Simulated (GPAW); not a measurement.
All by GPAW, LDA, RPA, without spin-orbit coupling, without spin polarisation; meshes and broadenings differ.

Problem. Order these by electronic dielectric constant ε∞ (mean of the axes), highest first.
A. SnS2 (P-3m1), 22.4 Å³ an atom
B. K2S (Fm-3m), 33.6 Å³ an atom
C. WS2 (P6_3/mmc), 18.2 Å³ an atom
D. BeS (F-43m), 14.3 Å³ an atom

Solution. C (10.28), A (7.89), D (5.12), B (3.01).

For reference: SnS2, ε∞ = 8.61 along the first axis, strongest peak along the first axis at 4.66 eV; BeS, ε∞ = 5.12 along the first axis, strongest peak along the first axis at 6.82 eV; WS2, ε∞ = 12.70 along the first axis, strongest peak along the first axis at 3.34 eV; K2S, ε∞ = 3.01 along the first axis, strongest peak along the first axis at 5.33 eV.

Measured cost of this study's runs, whether or not they are used above (GPAW, LDA), on shared hosts:

| run | formula | atoms | k-mesh | cutoff | local-field cutoff | hardware | wall time |
| --- | --- | --- | --- | --- | --- | --- | --- |
| SCF | SnS2 | 3 | 9×9×4 | 450 eV | – | 1 thread of Arm Neoverse V1 | 20 s |
| states at fixed density | SnS2 | 3 | 12×12×12 | 450 eV | – | 1 thread of Arm Neoverse V1 | 5.7 min |
| dielectric function | SnS2 | 3 | 12×12×12 | 450 eV | 50 eV | 1 thread of Arm Neoverse V1 | 47 s |
| states at fixed density | BeS | 2 | 14×14×14 | 400 eV | – | 1 thread of Arm Neoverse V1 | 19 s |
| dielectric function | BeS | 2 | 14×14×14 | 400 eV | 50 eV | 1 thread of Arm Neoverse V1 | 3.6 s |
| SCF | WS2 | 6 | 9×9×2 | 500 eV | – | 1 thread of Arm Neoverse V1 | 54 s |
| states at fixed density | WS2 | 6 | 12×12×3 | 500 eV | – | 1 thread of Arm Neoverse V1 | 14 min |
| dielectric function | WS2 | 6 | 12×12×3 | 500 eV | 50 eV | 1 thread of Arm Neoverse V1 | 1.8 min |
| SCF | K2S | 3 | 5×5×5 | 500 eV | – | 1 thread of Arm Neoverse V1 | 7.6 s |
| states at fixed density | K2S | 3 | 16×16×16 | 500 eV | – | 1 thread of Arm Neoverse V1 | 11 min |
| dielectric function | K2S | 3 | 16×16×16 | 500 eV | 50 eV | 1 thread of Arm Neoverse V1 | 85 s |
| SCF | BeS | 2 | 8×8×8 | 400 eV | – | 1 thread of Intel Xeon Platinum 8488C (Sapphire Rapids) | 2.5 s |
| states and momentum matrix elements | BeS | 2 | 10×10×10 | 400 eV | – | 1 thread of Intel Xeon Platinum 8488C (Sapphire Rapids) | 41 s |

Each time is that of one step. Some steps read the files of earlier runs, which need not all be listed here.
